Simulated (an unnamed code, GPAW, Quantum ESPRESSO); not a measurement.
# TiSi2: valence-band photoemission

What would valence photoemission of TiSi2 look like, and what sets its shape?

Method: DFT, PBE, plane-wave PAW, default files, scalar-relativistic, in the first sound run; inputs show where later runs differ, in the unnamed code, Quantum ESPRESSO 7.5 and GPAW 26.7.0.

The database entry behind the starting cell is an old determination (1939), so it need not match the best structure at ambient conditions.

### Step 1. The structure

Symmetry: Fddd, No. 70, orthorhombic system. Conventional cell: a = 4.773 Å, b = 8.236 Å, c = 8.523 Å, α = 90.00°, β = 90.00°, γ = 90.00°. Nearest to Ti lie 10 Si at 2.54 to 2.75 Å. Nearest to Si lie 5 Ti at 2.54 to 2.75 Å and 5 Si at 2.54 to 2.75 Å. Farther neighbours are not listed.

### Step 2. Self-consistent run, DOS and bands

First the ground state, then the DOS by atom and shell, which the cross sections turn into spectra. The DOS is taken on a denser mesh than the density.

input.yaml

```yaml
crystal:
  lattice:
    - [0.0, 4.118, 4.2615]
    - [2.3865, 0.0, 4.2615]
    - [2.3865, 4.118, 0.0]
  atoms:
    - { symbol: Ti, position: [0.5, 0.5, 0.5] }
    - { symbol: Ti, position: [0.75, 0.75, 0.75] }
    - { symbol: Si, position: [0.833, 0.167, 0.833] }
    - { symbol: Si, position: [0.167, 0.833, 0.167] }
    - { symbol: Si, position: [0.417, 0.083, 0.417] }
    - { symbol: Si, position: [0.083, 0.417, 0.083] }
kpoints:
  mp_grid: { grid: [10, 10, 10] }
  band_path:
    path:
      - [[0.0, 0.0, 0.0], [0.5, 0.0, 0.5], [1.0, 0.5, 0.5], [0.5, 0.5, 0.0], [0.0, 0.0, 0.0], [0.0, 0.412367, 0.412367]]
      - [[1.0, 0.587633, 0.587633], [1.0, 0.5, 0.5]]
      - [[0.5, 0.0, 0.5], [0.5, 0.244441, 0.744441]]
      - [[0.5, 0.755559, 0.255559], [0.5, 0.5, 0.0]]
      - [[0.0, 0.0, 0.0], [0.5, 0.5, 0.5]]
    npoints: 10
scf:
  occupations: { method: fermi_dirac, width: 0.05 }
  n_extra_bands: 16
hamiltonian:
  xc: pbe
  pseudopotentials: { kind: paw }
output:
  forces: true
  stress: true
  dos:
    projected: true
    de: 0.05
    e_range: [-30, 12]
    nscf_kmesh: { grid: [16, 16, 16] }
  fatbands: true
```

Run with:

```console
$ dft run input.yaml --threads 2 --pin off --max-ram 6144MiB --backend cpu --events-out ev --progress --plain --runs-dir out
```

Numbers of over 12 decimals in the logs are rounded to 6 here.

What it wrote:

```text
scf.n_extra_bands = 16 over 20 filled bands (N_el = 40.0): the run solves 36 bands
Engine: dft, aarch64-unknown-linux-gnu
Pseudopotentials: kind: paw
Pseudopotential: Ti, paw, valence charge 12, recommended cutoff 420 eV (normal), Ti.paw
Pseudopotential: Si, paw, valence charge 4, recommended cutoff 420 eV (normal), Si.paw
Functional definition: PBE
  parameter kappa = 0.804
  parameter beta = 0.066725
  exchange = pbe_x(kappa = kappa, mu = beta*pi^2/3)
  correlation = pbe_c(beta = beta)
Crystal: 6 atoms, lattice volume = 83.761 Å³
Basis set: ecut = 420 eV, 1617 PW (Γ), exchange–correlation on 80×72×64 points (8 copies of the dense FFT grid, shifted against one another)
Bands: 36, of which v1, the nominal top of the filled ones, is band 20 counted from 1 (19 counted from 0)
Symmetry: 8 space group operations
Space group: Fddd (ITA 70), of the structure as read, at distance tolerance 4.4e-5 Å
k-points: 171 of 1000
Non-local potential: Ti, projectors of the file, l = 0: 3, l = 1: 2, l = 2: 3, l = 3: 1
Non-local potential: Si, projectors of the file, l = 0: 2, l = 1: 2, l = 2: 2
PAW form: soft (Blöchl's): semilocal exchange-correlation on the pseudo side does not see the compensation charge
PAW one-centre angular grid: Ti, 590 points (default); XC on 64 Gauss nodes
PAW one-centre angular grid: Si, 110 points (default); XC on 64 Gauss nodes
Initial density: superposition of atomic densities (neutral atoms: chi_scale 0, normalization atom), corrected by the library's trained network
Initial wavefunctions: pseudopotential atomic-orbital guess
Functional: x = pbe(κ = 0.804, μ = 0.219515), c = pbe(β = 0.066725)
SCF iter   1: F=—  HF=-7545.914463 eV  |F-HF|=—  |Δ(HF+E_count)|=         —  Δρ=4.12e-3  dr2=2.05e-2  ethr=1.77e-3  ⟨swp⟩=5.0  Hψ=27587  notcnv=0  defer=264
preconditioner: auto → Kerker (q_TF=auto, 2.412 Å⁻¹)  [metal: Δε(μ)=0.018 eV  Ē_g=8.689 eV  σ=0.050 eV  W_gap=0.09  n_scr=16 (ndim 8)  ℏωp=19.9 eV  f_vac=0.000  D(μ)=2.02/eV (n_scr^D=12)]
SCF iter   2: F=—  HF=-7545.912988 eV  |F-HF|=—  |Δ(HF+E_count)|=   1.47e-3  Δρ=2.34e-3  dr2=6.72e-3  ethr=5.11e-5  ⟨swp⟩=1.0  Hψ=7530  notcnv=0  defer=896
SCF iter   3: F=—  HF=-7545.912153 eV  |F-HF|=—  |Δ(HF+E_count)|=   8.35e-4  Δρ=2.45e-4  dr2=7.46e-5  ethr=1.68e-5  ⟨swp⟩=2.2  Hψ=6100  notcnv=0  defer=896
SCF iter   4: F=—  HF=-7545.912146 eV  |F-HF|=—  |Δ(HF+E_count)|=   6.87e-6  Δρ=6.24e-5  dr2=2.02e-6  ethr=1.86e-7  ⟨swp⟩=2.2  Hψ=6799  notcnv=0  defer=896
SCF iter   5: F=—  HF=-7545.912146 eV  |F-HF|=—  |Δ(HF+E_count)|=   2.12e-7  Δρ=1.39e-5  dr2=1.23e-7  ethr=5.05e-9  ⟨swp⟩=2.7  Hψ=7526  notcnv=0  defer=896
SCF iter   6: F=-7545.912146 eV  HF=-7545.912146 eV  |F-HF|=5.54e-10  |Δ(HF+E_count)|=   7.95e-9  Δρ=1.84e-6  dr2=2.19e-9  ethr=2.50e-10  ⟨swp⟩=8.1  Hψ=26120  notcnv=0
SCF 1 converged in 6 iterations: F = -7545.912146 eV  dr2 = 2.19e-9
  greatest PAW one-centre occupation: 0.999 electrons in one spin orbital (limit 2), on the Ti atom at site 1 (counted from 0), in its partial waves of l = 0
NSCF: frozen V_eff on 95 k-points
NSCF: frozen V_eff on 621 k-points
SCF converged after 6 iterations
Free energy (F): -7545.912146 eV
Harris-Foulkes:  -7545.912146 eV  (|F-HF|=5.54e-10)
Internal energy: -7545.895164 eV  (E = F + TS)
E sigma→0 (E₀):  -7545.903655 eV
Entropy (-TS):   -0.016982 eV (-2.830 meV/atom)
Fermi energy:    12.671599 eV
--- Per-component energies (eV) ---
  E_band       = -212.302241
  E_kinetic    = 720.294293
  E_local      = -2028.173929  (includes V_loc(G=0)·N_el)
  E_nonlocal   = 117.094407
  E_hartree    = 886.270418
  E_xc         = -423.761162
  E_vxc        = -441.880443  (∫ρ·V_xc dr)
  E_paw        = -4146.270138  (= ΣΔE_a)
  E_vpaw       = -352.176184  (= ΣTr[D̂ρ^β])
  E_aug_tail   = 0.000236  (compensation charges beyond the density's cutoff)
  E_ewald      = -2671.349290
  E_smearing   = -0.016982  (= −TS)
  E_closure    = -0.000000  (closes the sum)
  Σ components = -7545.912146   (vs F -7545.912146, Δ=0.00e0)
--- Forces (eV/Å), atoms counted from 1 ---
  atom   1  Ti     0.00000000     0.00000000     0.00000000
  atom   2  Ti     0.00000000     0.00000000     0.00000000
  atom   3  Si     0.00000000     0.20227023     0.00000000
  atom   4  Si     0.00000000    -0.20227023     0.00000000
  atom   5  Si     0.00000000    -0.20227023     0.00000000
  atom   6  Si     0.00000000     0.20227023     0.00000000
  max |Σ_I F_I| component: 5.55e-17 eV/Å
--- Stress (GPa, compression-positive) ---
        3.004480       0.000000       0.000000
        0.000000       1.732959       0.000000
        0.000000       0.000000       2.132909
  P = ⅓ Tr σ = 2.2901 GPa (22.901 kbar)
--- Band table (eV; the first three rows and the last of 171) ---
  k-point 0: bands = [... 16 lower, 10.4246, 10.7242, 10.9527, 11.1660, 11.7377, 14.6951, 15.8807, 15.9789, ... 12 higher]
  k-point 1: bands = [... 16 lower, 10.2548, 10.6734, 11.2060, 11.3403, 11.7154, 14.5874, 15.7467, 15.8264, ... 12 higher]
  k-point 2: bands = [... 16 lower, 10.7069, 10.9301, 11.4146, 11.5264, 12.0020, 14.2792, 15.4357, 15.5739, ... 12 higher]
  k-point 170: bands = [... 16 lower, 11.0655, 11.0655, 11.6385, 11.6385, 13.4792, 13.4792, 15.9023, 15.9023, ... 12 higher]
```

Run time: 54 s. Hardware: 2 threads of Arm Neoverse V1, shared host; peak memory 1 GiB.

This step gave:

| Property | Result |
| --- | --- |
| free energy | -7545.9121 eV |
| energy at zero smearing | -7545.9037 eV |
| smearing term TS | 0.01698 eV |
| Fermi energy | 12.67 eV |
| symmetry operations | 8 |
| pressure | 2.290 GPa |
| zero of energy | Fermi level |
| share of occupied states in no projected shell | 0.0181 of the occupied states in the window |
| DOS at the Fermi level | 2.179 states/eV/cell |

Electronic bands along the path, in eV, zero at the Fermi level; # counts the bands kept:

```tsv
point	#9	#10	#11	#12	#13	#14	#15	#16
Γ	-2.25	-1.95	-1.72	-1.51	-0.94	2.02	3.21	3.30
halfway	-1.87	-1.52	-1.47	-1.32	-1.15	1.62	2.93	3.09
Y	-2.41	-2.41	-0.85	-0.85	1.26	1.26	3.29	3.29
halfway	-1.11	-1.11	-0.73	-0.73	0.97	0.97	2.63	2.63
T	-1.27	-1.27	-0.66	-0.66	0.93	0.93	2.29	2.29
halfway	-1.32	-1.32	-0.55	-0.55	0.79	0.79	2.04	2.04
Z	-1.61	-1.61	-1.04	-1.04	0.81	0.81	3.23	3.23
halfway	-1.77	-1.67	-1.63	-1.35	-1.10	1.42	3.16	3.19
Γ	-2.25	-1.95	-1.72	-1.51	-0.94	2.02	3.21	3.30
halfway	-2.12	-0.33	-0.23	0.07	0.12	1.56	1.68	2.05
Σ0	-1.38	-0.45	0.01	0.08	0.82	0.99	1.82	2.57
jump to U0	-1.38	-0.45	0.01	0.08	0.82	0.99	1.82	2.57
halfway	-1.04	-0.84	-0.59	-0.28	0.90	0.95	2.05	2.50
T	-1.27	-1.27	-0.66	-0.66	0.93	0.93	2.29	2.29
jump to Y	-2.41	-2.41	-0.85	-0.85	1.26	1.26	3.29	3.29
halfway	-1.56	-1.56	-1.18	-1.18	1.34	1.34	2.80	2.80
C0	-1.74	-1.74	-1.34	-1.34	1.40	1.40	2.14	2.14
jump to A0	-1.74	-1.74	-1.34	-1.34	1.40	1.40	2.14	2.14
halfway	-1.75	-1.75	-1.18	-1.18	1.24	1.24	1.83	1.83
Z	-1.61	-1.61	-1.04	-1.04	0.81	0.81	3.23	3.23
jump to Γ	-2.25	-1.95	-1.72	-1.51	-0.94	2.02	3.21	3.30
halfway	-1.80	-1.42	-1.22	-1.02	-0.36	1.41	2.65	2.73
L	-1.98	-1.09	-0.05	0.17	1.04	1.35	1.77	2.25
```

Of the projections kept (Ti s, Ti d, Si s, Si p, not projected), the largest for each band there; the rest of the weight can lie on other orbitals:

```tsv
point	#9	#10	#11	#12	#13	#14	#15	#16
Γ	Si p 0.55	Si p 0.95	Si p 0.75	Si p 0.66	Ti d 0.81	Ti d 0.98	Ti d 0.68	Ti d 0.43
Y	Ti d 0.40	Ti d 0.40	Ti d 0.74	Ti d 0.74	Ti d 0.80	Ti d 0.80	Ti d 0.69	Ti d 0.69
T	Ti d 0.56	Ti d 0.56	Ti d 0.61	Ti d 0.61	Ti d 0.75	Ti d 0.75	Ti d 0.59	Ti d 0.59
Z	Si p 0.74	Si p 0.74	Ti d 0.72	Ti d 0.72	Ti d 0.64	Ti d 0.64	Ti d 0.58	Ti d 0.58
Γ	Si p 0.55	Si p 0.95	Si p 0.75	Si p 0.66	Ti d 0.81	Ti d 0.98	Ti d 0.68	Ti d 0.43
Σ0	Si p 0.51	Ti d 0.71	Ti d 0.70	Ti d 0.78	Ti d 0.75	Ti d 0.84	Si p 0.49	Ti d 0.82
```

The DOS has structure finer than the step of the table below, so its rows give means over 1 eV, whole bins alone (the curve runs from -14.1 to 7.03 eV). Peaks (eV: height): total -1.1: 5.72, 2.8: 8.29, 3.6: 5.78, 4.2: 6.35; Si 3p -4.7: 1.54, -2.1: 2.56, -1.6: 2.60, 4.2: 2.06; Ti 3d -1.1: 3.34, 1.3: 3.00, 2.8: 5.62, 3.6: 2.73; Si 3s -10.6: 0.831, -8.2: 0.887, 3.1: 0.941, 3.6: 0.830; Ti 4s -11.5: 0.182, -4.2: 0.142, 4.0: 0.512, 5.8: 0.246.

* holds the states left over by the projection beside any projected weight of its own. The DOS by E, zero at the Fermi level; means over each step; values in states/eV/cell:

```tsv
E (eV)	total	Si 3p	Ti 3d	Si 3s	Ti 4s	Ti 4p*
-13	0.0112	2.7e-4	1.4e-5	0.00579	0.00515	9.8e-6
-12	0.457	0.0586	0.00246	0.237	0.155	0.00318
-11	0.984	0.250	0.0190	0.537	0.164	0.0142
-10	0.953	0.310	0.0424	0.518	0.0663	0.0157
-9	1.21	0.437	0.0861	0.597	0.0686	0.0175
-8	1.62	0.576	0.176	0.762	0.0815	0.0204
-7	1.11	0.421	0.136	0.490	0.0534	0.0139
-6	1.45	0.516	0.188	0.648	0.0747	0.0232
-5	1.71	1.09	0.217	0.260	0.108	0.0268
-4	2.11	1.30	0.340	0.307	0.125	0.0420
-3	2.69	1.62	0.584	0.310	0.100	0.0744
-2	3.89	2.16	1.30	0.244	0.0525	0.129
-1	4.52	1.65	2.52	0.143	0.0330	0.176
0	2.10	0.508	1.43	0.0613	0.0109	0.0912
1	3.02	0.508	2.21	0.111	0.0260	0.158
2	2.66	0.673	1.59	0.245	0.0393	0.116
3	6.12	1.02	3.86	0.728	0.155	0.350
4	5.32	1.51	2.21	0.620	0.358	0.614
5	3.49	1.37	1.05	0.311	0.212	0.548
6	3.39	1.60	0.696	0.215	0.217	0.661
```

This run's widths, added to any smearing of the DOS itself: Gaussian 0.2 eV, Lorentzian 0.1 eV. Intensity against binding energy, zero at the Fermi level; values in % of the maximum within 13 eV:

```tsv
binding energy (eV)	21.2 eV	60 eV	250 eV	1486.7 eV	8047.8 eV
-1.0	0.832	0.839	0.864	0.957	0.436
-0.5	1.90	1.90	1.90	1.89	0.749
0.0	29.3	28.9	27.6	22.8	6.72
0.5	64.0	63.3	61.5	53.7	17.0
1.0	95.3	95.0	94.2	85.5	26.9
1.5	74.1	75.9	81.3	90.2	34.8
2.0	50.6	53.3	61.8	84.7	41.1
2.5	31.1	34.0	43.0	73.1	43.1
3.0	23.9	26.6	35.4	69.7	47.4
3.5	17.1	19.7	28.3	63.4	46.4
4.0	14.9	17.3	25.4	60.3	46.3
4.5	13.7	16.2	24.5	60.2	46.3
5.0	9.72	12.0	19.3	49.0	37.6
5.5	7.21	8.77	14.3	48.7	45.2
6.0	9.49	11.9	20.9	87.4	86.1
6.5	7.69	9.69	17.0	70.8	69.9
7.0	6.46	8.16	14.3	58.7	57.5
7.5	7.23	9.16	16.1	67.4	66.1
8.0	9.62	12.4	22.6	98.6	98.2
8.5	5.93	8.10	16.0	74.8	75.0
9.0	5.00	7.03	14.4	69.0	69.6
9.5	4.45	6.41	13.6	67.2	68.7
10.0	2.69	4.12	9.38	49.6	51.4
10.5	3.63	5.99	14.8	83.9	88.7
11.0	2.06	3.82	9.99	60.3	66.5
11.5	-	2.55	7.02	45.3	52.0
12.0	-	1.59	4.59	31.7	37.9
12.5	-	0.559	1.61	11.6	14.2
13.0	-	0.105	0.225	1.23	1.37
13.5	-	0.0728	0.141	0.682	0.730
14.0	-	0.0581	0.106	0.475	0.496
```

Maxima picked by a test of local sharpness, so broad peaks and shoulders can be missing; peaks within 0.45 eV of a curve's cut are left out. Valence peaks, by row:

```tsv
photon energy (eV)	binding energy (eV)	height (% of the maximum within 13 eV)	main shell	its share (%)
21.2	9.3	5.487	Ti 3d	56.12
21.2	7.95	9.695	Ti 3d	70.04
21.2	6	9.525	Ti 3d	72.08
21.2	2	51.07	Ti 3d	89.84
21.2	1.1	100	Ti 3d	95.77
60	10.45	6.046	Si 3s	51.2
60	9.3	7.824	Ti 3d	37.93
60	8	12.46	Ti 3d	51.78
60	6	12	Ti 3d	55.14
60	4.6	16.42	Ti 3d	60.38
60	2	53.84	Ti 3d	82.11
60	1.1	100	Ti 3d	92.27
250	10.5	14.88	Si 3s	65.88
250	9.3	16.37	Si 3s	54.48
250	8.05	22.7	Si 3s	49.06
250	6	20.99	Si 3s	46.42
250	4.65	25.23	Si 3p	47.4
250	2	62.39	Ti 3d	62.37
250	1.15	100	Ti 3d	80.33
1487	10.5	84.49	Si 3s	85.99
1487	9.3	79.83	Si 3s	82.85
1487	8.1	100	Si 3s	82.53
1487	6	87.83	Si 3s	82.25
1487	4.65	61.4	Si 3s	48.84
1487	3.7	66.2	Si 3s	50.21
1487	2.75	76.15	Si 3s	41.41
1487	2.05	86.6	Si 3p	41.02
1487	1.2	94.71	Ti 3d	45.9
8048	10.55	89.49	Si 3s	88.21
8048	9.3	81.42	Si 3s	88.61
8048	8.1	100	Si 3s	90.04
8048	6	86.47	Si 3s	91.14
8048	4.6	46.7	Si 3s	71.04
8048	3.75	49.97	Si 3s	72.95
8048	2.85	49.02	Si 3s	70.76
8048	2.15	42.98	Si 3s	69.18
8048	1.55	35.09	Si 3s	59.03
```

The intensity has structure finer than the step of the table below, so its rows give means over 1 eV, whole bins alone (the curve runs from -14.1 to 1.43 eV). Peaks (eV: height): Ti L-alpha -1.1: 100.0; Si K-beta -1.9: 100.0; Si K-beta, E along x -2.1: 99.8; Si K-beta, E along y -1.5: 110; Si K-beta, E along z -2.3: 101.

Shapes are the site's partial DOS without matrix elements, which overweights lines from ligand s bands. Intensity against emission energy less the core level's binding energy, zero at the Fermi level; means over each step; values in % of the unpolarised maximum:

```tsv
emission energy less the core level's binding energy (eV)	Ti L-alpha	Si K-beta	Si K-beta, E along x	Si K-beta, E along y	Si K-beta, E along z	Si L2,3
-13	0.131	1.42	1.35	1.41	1.50	3.45
-12	0.317	4.82	4.50	4.80	5.17	30.9
-11	1.06	12.4	11.7	12.2	13.4	68.7
-10	2.26	17.6	14.8	17.6	20.3	72.8
-9	4.17	22.5	19.8	21.4	26.3	79.4
-8	6.99	26.6	28.0	22.7	29.0	93.4
-7	6.93	25.2	28.8	21.6	25.3	71.8
-6	8.25	31.2	36.5	28.7	28.4	77.5
-5	10.5	51.6	56.3	56.9	41.7	39.2
-4	16.2	66.7	72.1	61.1	66.9	40.2
-3	28.2	81.9	81.6	72.1	92.0	40.8
-2	60.5	97.9	96.4	99.4	97.8	32.4
-1	93.3	74.4	67.9	88.8	66.2	18.9
0	41.8	25.6	23.7	29.7	22.9	5.83
```

Shapes are the site's partial DOS without matrix elements, which overweights lines from ligand s bands. Emission peaks, by row:

```tsv
line	energy (eV)	height (%)
Ti L-alpha	-7.85	7.542
Ti L-alpha	-1.1	100
Si K-beta	-8	27.33
Si K-beta	-1.9	100
Si K-beta, E along x	-10.4	14.89
Si K-beta, E along x	-7.85	29.33
Si K-beta, E along x	-2.1	99.82
Si K-beta, E along y	-8.1	23.18
Si K-beta, E along y	-4.6	65.99
Si K-beta, E along y	-1.5	110.2
Si K-beta, E along z	-8.1	29.96
Si K-beta, E along z	-2.25	100.7
Si L2,3	-10.55	84.15
Si L2,3	-8.1	100
Si L2,3	-6.15	87.2
```

The spectra weight each projected shell by its atomic cross section (Dirac–Hartree–Slater) and angular factor, for unpolarised light with the analyser at 60° from the beam. Broadening, on top of any smearing of the DOS itself: a Gaussian of 0.2 eV and a Lorentzian of 0.1 eV plus 0 times the binding energy (full widths), Fermi edge at 77 K. Curves are cut 10 eV under the photon energy, above any shell that the free atom's threshold puts out of reach, or at the lower edge of the window: 11.2 eV at 21.2 eV, 14.1 eV at 60 eV, 14.1 eV at 250 eV, 14.1 eV at 1486.7 eV and 14.1 eV at 8047.8 eV. A star in tables and legends marks shells that hold the states left over by the projection (1.8 % of the filled ones), a stand-in for orbitals that the files don't project on. Dipole terms alone, which is rough above 3 keV; no background, satellites or final-state effects.

Share of each shell in the spectrum's area (%), by photon energy:

```tsv
shell	21.2 eV	60 eV	250 eV	1486.7 eV	8047.8 eV
Ti 4s	0.4	0.5	1.4	5.6	11.6
Ti 3d	87.2	76.8	52.5	12.4	1.0
Si 3s	3.6	7.9	19.4	61.2	81.6
Si 3p	8.6	14.7	26.4	20.1	5.4
```

Cross sections used, in Mb an electron:

```tsv
shell	21.2 eV	60 eV	250 eV	1486.7 eV	8047.8 eV
Ti 4s	0.081	0.043	0.0059	2.3e-4	4.7e-6
Ti 3d	2.5	1.2	0.039	9.2e-5	7.8e-8
Si 3s	0.13	0.15	0.018	5.3e-4	7.1e-6
Si 3p	0.15	0.13	0.012	8.8e-5	2.4e-7
```

At the Fermi level the DOS is 2.18 states/eV a cell, and on the broadened curves Ti 3d holds 70 % of the total there.

(Continued in part 2 of 8.)

[Logs are printed without paths, hosts, clocks, repeated set-up lines and the standing remarks that a program may print on its own settings, such as how far it seeks lower states.]

[Hosts, paths, dates, database ids (printed as entryN), source tags and the programs' standing remarks are cut or masked in the printed files.]

[Maps of the electrostatic potential energy from the unnamed code leave out the sawtooth potential of an applied field or a dipole correction, so their vacuum need not be flat; work functions include it.]

[Peak lists hold at most the 14 tallest peaks of each spectrum; further lines can be left out.]
